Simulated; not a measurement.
# The gap of Sr2Ta2O7 (Cmcm): a ladder of methods and an error budget

Aim: a best estimate of the quasiparticle gap of Sr2Ta2O7 (Cmcm), with each correction and its cost laid out.

Program: an electronic-structure code. Level of theory: density functionals, hybrids, G0W0, plane waves, PAW. Results are calculated unless marked as measured.

This is a report of a sequence of runs, with most program output left out.

In doubt: masses and optical values from hybrid runs of this build are listed as unsure (step 11), which bears on the screening that GW takes from such a start.

## (1) The starting structure

It takes space group Cmcm (No. 63, orthorhombic). The conventional cell has a = 3.961 Å, b = 27.373 Å, c = 5.711 Å, α = 90.00°, β = 90.00°, γ = 90.00°. Nearest to Sr lie 6 O at 2.49 to 2.58 Å. Nearest to Sr lie 12 O at 2.62 to 2.86 Å. Ta has 6 O at 1.87 to 2.15 Å nearest. Ta has 6 O at 1.91 to 2.07 Å nearest. O has 2 Ta at 2.07 Å and 4 Sr at 2.84 Å nearest. O has 2 Ta at 1.99 Å and 3 Sr at 2.73 to 2.86 Å nearest. Farther neighbours and most contacts between anions are not listed.

The cell and positions are those that the Materials Project relaxed with its own functionals (PBE, PBE+U or r2SCAN), kept fixed. Spin-orbit coupling is left out unless a step names it. The default PAW set here is soft_2. Its files were made with PBE.

## (2) LDA bands

Levels along a band path, at the cheap level, show where the edges lie and whether the meshes to come will hold them.

This step: DFT, LDA, plane waves, PAW.

The input, input.yaml:

```yaml
crystal:
  lattice:
    - [1.98040119, -13.6865885, 0.0]
    - [1.98040119, 13.6865885, 0.0]
    - [0.0, 0.0, 5.7114251]
  atoms:
    - { symbol: Sr, position: [0.28630084, 0.71369916, 0.75] }
    - { symbol: Sr, position: [0.71369916, 0.28630084, 0.25] }
    - { symbol: Sr, position: [0.44684556, 0.55315444, 0.25] }
    - { symbol: Sr, position: [0.55315444, 0.44684556, 0.75] }
    - { symbol: Ta, position: [0.84052799, 0.15947201, 0.25] }
    - { symbol: Ta, position: [0.15947201, 0.84052799, 0.75] }
    - { symbol: Ta, position: [0.94508996, 0.05491004, 0.75] }
    - { symbol: Ta, position: [0.05491004, 0.94508996, 0.25] }
    - { symbol: O, position: [0.0, 0.0, 0.0] }
    - { symbol: O, position: [0.0, 0.0, 0.5] }
    - { symbol: O, position: [0.54672489, 0.45327511, 0.25] }
    - { symbol: O, position: [0.45327511, 0.54672489, 0.75] }
    - { symbol: O, position: [0.90089705, 0.09910295, 0.0081092] }
    - { symbol: O, position: [0.09910295, 0.90089705, 0.9918908] }
    - { symbol: O, position: [0.09910295, 0.90089705, 0.5081092] }
    - { symbol: O, position: [0.90089705, 0.09910295, 0.4918908] }
    - { symbol: O, position: [0.79384552, 0.20615448, 0.48829209] }
    - { symbol: O, position: [0.20615448, 0.79384552, 0.51170791] }
    - { symbol: O, position: [0.20615448, 0.79384552, 0.98829209] }
    - { symbol: O, position: [0.79384552, 0.20615448, 0.01170791] }
    - { symbol: O, position: [0.35098329, 0.64901671, 0.25] }
    - { symbol: O, position: [0.64901671, 0.35098329, 0.75] }
kpoints:
  mp_grid: { grid: [6, 6, 4] }
  band_path:
    path:
      - [[0.0, 0.0, 0.0], [-0.5, 0.5, 0.0], [-0.25523427, 0.74476573, 0.0]]
      - [[0.25523427, 0.25523427, 0.0], [0.0, 0.0, 0.0], [0.0, 0.0, 0.5], [0.25523427, 0.25523427, 0.5]]
      - [[-0.25523427, 0.74476573, 0.5], [-0.5, 0.5, 0.5], [-0.5, 0.5, 0.0]]
      - [[0.0, 0.0, 0.0], [0.0, 0.5, 0.0], [0.0, 0.5, 0.5], [0.0, 0.0, 0.5], [-0.5, 0.5, 0.5]]
    npoints: 10
hamiltonian:
  xc: lda
scf:
  occupations: { method: fermi_dirac, width: 0.02 }
  n_extra_bands: 11
output:
  eigenvalues: true
```

Launch:

```sh
$ dft run input.yaml --threads 24 --pin off --max-ram 82944MiB --backend cuda --events-out ev --progress --plain --runs-dir out --devices 1 --max-vram 78GiB
```

It took 3.6 s on 1 × NVIDIA GB200 (shared by 2 runs) with 24 threads of Arm Neoverse V2, shared host; peak memory 1.1 GiB.

Numbers from this step:

* filled bands: 88
* gap: 2.900 eV
* valence top at: Γ
* conduction bottom at: Γ
* least direct gap: 2.900 eV

The gap is direct, at Γ.

The electronic bands at the labelled points (eV, zero at the top of the highest nominally filled band):

```csv
point,band 85,band 86,band 87,band 88,band 89,band 90,band 91,band 92
Γ,-0.54,-0.53,-0.40,0.00,2.90,3.31,3.32,3.68
halfway,-0.65,-0.51,-0.30,-0.03,2.94,3.32,3.35,3.59
Y,-0.65,-0.51,-0.21,-0.08,2.98,3.32,3.39,3.51
halfway,-0.57,-0.50,-0.29,-0.05,3.49,3.79,4.10,4.20
C0,-0.20,-0.16,-0.09,-0.03,3.59,4.45,4.97,5.07
jump to Σ0,-0.20,-0.16,-0.09,-0.03,3.59,4.45,4.97,5.07
halfway,-0.60,-0.46,-0.45,-0.01,3.42,3.86,4.16,4.28
Γ,-0.54,-0.53,-0.40,0.00,2.90,3.31,3.32,3.68
halfway,-0.79,-0.71,-0.52,-0.22,3.09,3.31,3.68,3.90
Z,-0.81,-0.81,-0.58,-0.58,3.24,3.24,3.87,3.87
halfway,-0.69,-0.69,-0.46,-0.46,4.04,4.04,4.39,4.39
A0,-0.32,-0.32,-0.18,-0.18,4.96,4.96,5.12,5.12
jump to E0,-0.32,-0.32,-0.18,-0.18,4.96,4.96,5.12,5.12
halfway,-0.70,-0.70,-0.50,-0.50,3.98,3.98,4.33,4.33
T,-0.87,-0.87,-0.65,-0.65,3.26,3.26,3.79,3.79
halfway,-0.79,-0.61,-0.49,-0.29,3.09,3.24,3.82,3.93
Y,-0.65,-0.51,-0.21,-0.08,2.98,3.32,3.39,3.51
jump to Γ,-0.54,-0.53,-0.40,0.00,2.90,3.31,3.32,3.68
halfway,-0.61,-0.48,-0.41,-0.01,3.42,3.83,4.12,4.25
S,-0.20,-0.16,-0.09,-0.02,3.58,4.46,4.97,5.07
halfway,-0.31,-0.26,-0.19,-0.10,4.11,4.69,5.06,5.09
R,-0.32,-0.32,-0.18,-0.18,4.96,4.96,5.13,5.13
halfway,-0.69,-0.69,-0.47,-0.47,4.01,4.01,4.36,4.36
Z,-0.81,-0.81,-0.58,-0.58,3.24,3.24,3.87,3.87
halfway,-0.82,-0.82,-0.61,-0.61,3.25,3.25,3.83,3.83
T,-0.87,-0.87,-0.65,-0.65,3.26,3.26,3.79,3.79
```

## (3) LDA+SOC

Spin-orbit coupling can split or shift the edges; a non-collinear run measures by how much.

This step: DFT, LDA with spin-orbit coupling, plane waves, PAW.

Changes to input.yaml since step 2:

```diff
@@ -32,7 +32,11 @@
     path:
-      - [[0.0, 0.0, 0.0], [-0.5, 0.5, 0.0], [-0.25523427, 0.74476573, 0.0]]
-      - [[0.25523427, 0.25523427, 0.0], [0.0, 0.0, 0.0], [0.0, 0.0, 0.5], [0.25523427, 0.25523427, 0.5]]
-      - [[-0.25523427, 0.74476573, 0.5], [-0.5, 0.5, 0.5], [-0.5, 0.5, 0.0]]
-      - [[0.0, 0.0, 0.0], [0.0, 0.5, 0.0], [0.0, 0.5, 0.5], [0.0, 0.0, 0.5], [-0.5, 0.5, 0.5]]
-    npoints: 10
+      - [0.0, 0.0, 0.0]
+      - [-0.5, 0.5, 0.0]
+      - [-0.25523427, 0.74476573, 0.0]
+      - [0.25523427, 0.25523427, 0.0]
+      - [0.0, 0.0, 0.5]
+      - [0.25523427, 0.25523427, 0.5]
+      - [-0.25523427, 0.74476573, 0.5]
+      - [-0.5, 0.5, 0.5]
+    npoints: 1
 hamiltonian:
@@ -40,4 +44,7 @@
 scf:
-  occupations: { method: fermi_dirac, width: 0.02 }
-  n_extra_bands: 11
+  occupations: { method: fixed }
+  n_extra_bands: 22
+magnetization:
+  noncollinear: true
+  spin_orbit: true
 output:
```

Run time: 5.7 s. Hardware: 1 × NVIDIA GB200 (shared by 2 runs) with 24 threads; peak memory 2 GiB.

Numbers from this step:

| Item | Value |
| --- | --- |
| gap | 2.864 eV |
| valence top at | Γ |
| conduction bottom at | Γ |
| least direct gap | 2.864 eV |

The gap stands −0.04 eV against LDA.

## (4) HSE06

The screened hybrid is the usual rung above semilocal functionals: a quarter of exact exchange, cut off beyond a few ångström.

This step: DFT, HSE06, plane waves, PAW.

Changes to input.yaml since step 3:

```diff
@@ -29,3 +29,3 @@
 kpoints:
-  mp_grid: { grid: [6, 6, 4] }
+  mp_grid: { grid: [4, 4, 4] }
   band_path:
@@ -42,9 +42,6 @@
 hamiltonian:
-  xc: lda
+  xc: hse06
 scf:
   occupations: { method: fixed }
-  n_extra_bands: 22
-magnetization:
-  noncollinear: true
-  spin_orbit: true
+  n_extra_bands: 11
 output:
```

It took 33 s on 1 × NVIDIA GB200 (shared by 2 runs) with 24 threads; peak memory 3.8 GiB; 7.8 min of CPU time.

This step gave:

- gap: 4.426 eV
- valence top at: Γ
- conduction bottom at: Γ
- least direct gap: 4.426 eV

The gap stands +1.53 eV against LDA.

## (5) PBE0

PBE0 differs from HSE06 by long-range exchange, so the pair shows what that tail is worth.

This step: DFT, PBE0, plane waves, PAW.

Changes to input.yaml since step 4:

```diff
@@ -42,3 +42,3 @@
 hamiltonian:
-  xc: hse06
+  xc: pbe0
 scf:
```

Run time: 32 s. Hardware: 1 × NVIDIA GB200 (shared by 2 runs) with 24 threads; peak memory 3.6 GiB.

Numbers from this step:

| Property | Result |
| --- | --- |
| gap | 5.184 eV |
| valence top at | Γ |
| conduction bottom at | Γ |
| least direct gap | 5.184 eV |

The gap stands +2.28 eV against LDA.

## (6) Dielectric tensor

The response to a uniform field gives ε∞, a yardstick for the screening that GW builds on its mesh.

This step: dielectric response by perturbation theory, LDA, plane waves, PAW.

Changes to input.yaml since step 5:

```diff
@@ -29,20 +29,7 @@
 kpoints:
-  mp_grid: { grid: [4, 4, 4] }
-  band_path:
-    path:
-      - [0.0, 0.0, 0.0]
-      - [-0.5, 0.5, 0.0]
-      - [-0.25523427, 0.74476573, 0.0]
-      - [0.25523427, 0.25523427, 0.0]
-      - [0.0, 0.0, 0.5]
-      - [0.25523427, 0.25523427, 0.5]
-      - [-0.25523427, 0.74476573, 0.5]
-      - [-0.5, 0.5, 0.5]
-    npoints: 1
+  mp_grid: { grid: [6, 6, 4] }
 hamiltonian:
-  xc: pbe0
+  xc: lda
 scf:
   occupations: { method: fixed }
-  n_extra_bands: 11
-output:
-  eigenvalues: true
+dielectric: {}
```

The job ended after 32 s (1 × NVIDIA GB200 (shared by 2 runs) with 24 threads; peak memory 10 GiB; 8.1 min of CPU time).

Numbers from this step:

```yaml
stated_error_of_eps_infinity: 0.026
```

One over ε∞ averages 0.22, near the quarter of exact exchange in PBE0.

High-frequency dielectric tensor:

```
4.68 0.00 0.00
0.00 4.26 0.00
0.00 0.00 4.62
```

## (7) G0W0, 4×4×2 mesh, 151 empty bands, screening to 36 eV

G0W0 replaces the xc potential by the self-energy, built once from these orbitals. Only a window of levels is corrected, while the sums run over the empty bands that the input names.

This step: G0W0 on LDA, plane waves, PAW.

Changes to input.yaml since step 6:

```diff
@@ -29,3 +29,3 @@
 kpoints:
-  mp_grid: { grid: [6, 6, 4] }
+  mp_grid: { grid: [4, 4, 2] }
 hamiltonian:
@@ -34,2 +34,7 @@
   occupations: { method: fixed }
-dielectric: {}
+gw:
+  n_empty_bands: 151
+  ecut_chi: 36
+  qp_bands: [v4, c4]
+  qp_kpoints: band_edges
+  screening: { model: contour_deformation }
```

It took 13 s on 1 × NVIDIA GB200 (shared by 2 runs) with 24 threads; peak memory 1.9 GiB; 36 s of CPU time.

Numbers from this step:

| Property | Result |
| --- | --- |
| bands summed | 239 |
| RPA ε∞ on this mesh (eigenvalues) | 4.192, 4.563, 4.805 |
| plane waves in the screening matrix | 145 |
| G0W0 gap on the mesh | 4.928 eV |
| k of the valence top | 0, 0, 0 |
| k of the conduction bottom | 0, 0, 0 |
| starting gap on the mesh | 2.893 eV |
| least direct G0W0 gap on the computed points | 4.928 eV |

The gap on the mesh goes from 2.89 eV to 4.93 eV, a correction of +2.04 eV. Between the two edge states, bare exchange in place of the xc potential would open the gap by 10.47 eV, and correlation takes back 8.44 eV.

## (8) G0W0, 4×4×2 mesh, 429 empty bands, screening to 72 eV

Bands and screening cutoff are moved together, since each hides the error of the other.

Changes to input.yaml since step 7:

```diff
@@ -35,4 +35,4 @@
 gw:
-  n_empty_bands: 151
-  ecut_chi: 36
+  n_empty_bands: 429
+  ecut_chi: 72
   qp_bands: [v4, c4]
```

Wall time 29 s (1 × NVIDIA GB200 (shared by 2 runs) with 24 threads); peak memory 2.8 GiB.

This step gave:

```yaml
bands_summed: 517
rpa_eps_infinity_on_this_mesh_eigenvalues: 4.158, 4.501, 4.749
plane_waves_in_the_screening_matrix: 427
g0w0_gap_on_the_mesh: 4.592 eV
k_of_the_valence_top: 0, 0, 0
k_of_the_conduction_bottom: 0, 0, 0
starting_gap_on_the_mesh: 2.893 eV
least_direct_g0w0_gap_on_the_computed_points: 4.592 eV
```

Against the run with 4×4×2 mesh, 151 empty bands, screening to 36 eV, the gap moves by −0.34 eV.

## (9) G0W0, 4×4×2 mesh, 924 empty bands, screening to 120 eV

Changes to input.yaml since step 8:

```diff
@@ -35,4 +35,4 @@
 gw:
-  n_empty_bands: 429
-  ecut_chi: 72
+  n_empty_bands: 924
+  ecut_chi: 120.0
   qp_bands: [v4, c4]
```

Wall time 65 s (1 × NVIDIA GB200 (shared by 2 runs) with 24 threads); peak memory 4.6 GiB.

Numbers from this step:

| Property | Result |
| --- | --- |
| bands summed | 1012 |
| RPA ε∞ on this mesh (eigenvalues) | 4.120, 4.459, 4.702 |
| plane waves in the screening matrix | 925 |
| q-points in the mesh | 32 |
| G0W0 gap on the mesh | 4.584 eV |
| k of the valence top | 0, 0, 0 |
| k of the conduction bottom | 0, 0, 0 |
| starting gap on the mesh | 2.893 eV |
| Z at the valence top | 0.7448 |
| Z at the conduction bottom | 0.8021 |
| least direct G0W0 gap on the computed points | 4.584 eV |

Against the run with 4×4×2 mesh, 429 empty bands, screening to 72 eV, the gap moves by −0.008 eV.

Limits: finite bands, cutoff and mesh; no spin-orbit coupling; coarse k mesh. v1 is the top filled band, c1 the lowest empty one. Levels before and after the correction, in eV, zero at the valence-band top of each column:

```csv
,conduction bottom,valence top
Kohn-Sham,2.89,0.00
G0W0,4.58,0.00
```

```csv
,level,occupation,energy (eV)
Kohn-Sham,Γ v4,2,-0.549
Kohn-Sham,Γ v3,2,-0.528
Kohn-Sham,Γ v2,2,-0.401
Kohn-Sham,Γ v1,2,0.000
Kohn-Sham,Γ c1,0,2.893
Kohn-Sham,Γ c2,0,3.305
Kohn-Sham,Γ c3,0,3.313
Kohn-Sham,Γ c4,0,3.669
G0W0,Γ v4,2,-0.617
G0W0,Γ v3,2,-0.565
G0W0,Γ v2,2,-0.450
G0W0,Γ v1,2,0.000
G0W0,Γ c1,0,4.584
G0W0,Γ c2,0,5.003
G0W0,Γ c3,0,5.020
G0W0,Γ c4,0,5.434
```

How the two edges are built up, in eV (the quasiparticle level is the starting level plus Σx plus Σc less Vxc):

```csv
run,edge,start,Σx,Σc,Vxc,Z,QP
239 bands,valence top,7.97,-25.91,4.82,-20.92,0.76,7.81
239 bands,conduction bottom,10.87,-13.31,-3.62,-18.80,0.81,12.74
517 bands,valence top,7.97,-25.91,4.77,-20.92,0.75,7.76
517 bands,conduction bottom,10.87,-13.31,-4.00,-18.80,0.81,12.35
1012 bands,valence top,7.97,-25.91,4.53,-20.92,0.74,7.52
1012 bands,conduction bottom,10.87,-13.31,-4.26,-18.80,0.80,12.10
```

## (10) G0W0@LDA, 2×2×2 mesh, 429 empty bands, screening to 72 eV

A second mesh at equal bands and cutoff isolates the sampling error. Bands and cutoff differ from the step before, so it is read against an earlier run that matches them.

Changes to input.yaml since step 9:

```diff
@@ -29,3 +29,3 @@
 kpoints:
-  mp_grid: { grid: [4, 4, 2] }
+  mp_grid: { grid: [2, 2, 2] }
 hamiltonian:
@@ -35,4 +35,4 @@
 gw:
-  n_empty_bands: 924
-  ecut_chi: 120.0
+  n_empty_bands: 429
+  ecut_chi: 72
   qp_bands: [v4, c4]
```

Run time: 6.3 s. Hardware: 1 × NVIDIA GB200 (shared by 2 runs) with 24 threads; peak memory 2 GiB; 18 s of CPU time.

Numbers from this step:

* bands summed: 517
* RPA ε∞ on this mesh (eigenvalues): 4.175, 4.611, 4.788
* plane waves in the screening matrix: 427
* G0W0 gap on the mesh: 4.570 eV
* k of the valence top: 0, -0.5, 0
* k of the conduction bottom: 0, 0, 0
* starting gap on the mesh: 2.889 eV
* least direct G0W0 gap on the computed points: 4.573 eV

Against the run with 4×4×2 mesh, 429 empty bands, screening to 72 eV, the gap moves by −0.02 eV. A band edge is found at another k point on this mesh.

## (11) G0W0@HSE06, 4×4×2 mesh, 429 empty bands, screening to 72 eV

One-shot GW remembers its start. Another functional's orbitals and levels show by how much.

This step: G0W0 on HSE06, plane waves, PAW.

Changes to input.yaml since step 10:

```diff
@@ -29,5 +29,5 @@
 kpoints:
-  mp_grid: { grid: [2, 2, 2] }
+  mp_grid: { grid: [4, 4, 2] }
 hamiltonian:
-  xc: lda
+  xc: hse06
 scf:
```

Wall time 82 s (1 × NVIDIA GB200 (shared by 2 runs) with 24 threads); peak memory 4.4 GiB; 5 min of CPU time.

This step gave:

* bands summed: 517
* RPA ε∞ on this mesh (eigenvalues): 3.313, 3.503, 3.623
* plane waves in the screening matrix: 427
* G0W0 gap on the mesh: 5.078 eV
* k of the valence top: 0, 0, 0
* k of the conduction bottom: 0, 0, 0
* starting gap on the mesh: 4.426 eV
* least direct G0W0 gap on the computed points: 5.078 eV

Against the run with 4×4×2 mesh, 429 empty bands, screening to 72 eV on LDA, the gap moves by +0.49 eV, while the start moved by +1.53 eV.

(Continued in part 2 of 2.)

[Paths, hosts, dates, memory and timing lines, banners, echoed tables and standing remarks are left out of the program output.]

[Logs are printed without paths, hosts, clocks, repeated set-up lines and the standing remarks that a program may print on its own settings, such as how far it seeks lower states.]

[Runs of the session that timed out or met a known fault of the program may be left out.]

[Cells called generated may have been cut or substituted from an entry of the Crystallography Open Database or the Materials Project.]

[Hosts, paths, dates, database ids (printed as entryN), source tags and the programs' standing remarks are cut or masked in the printed files.]
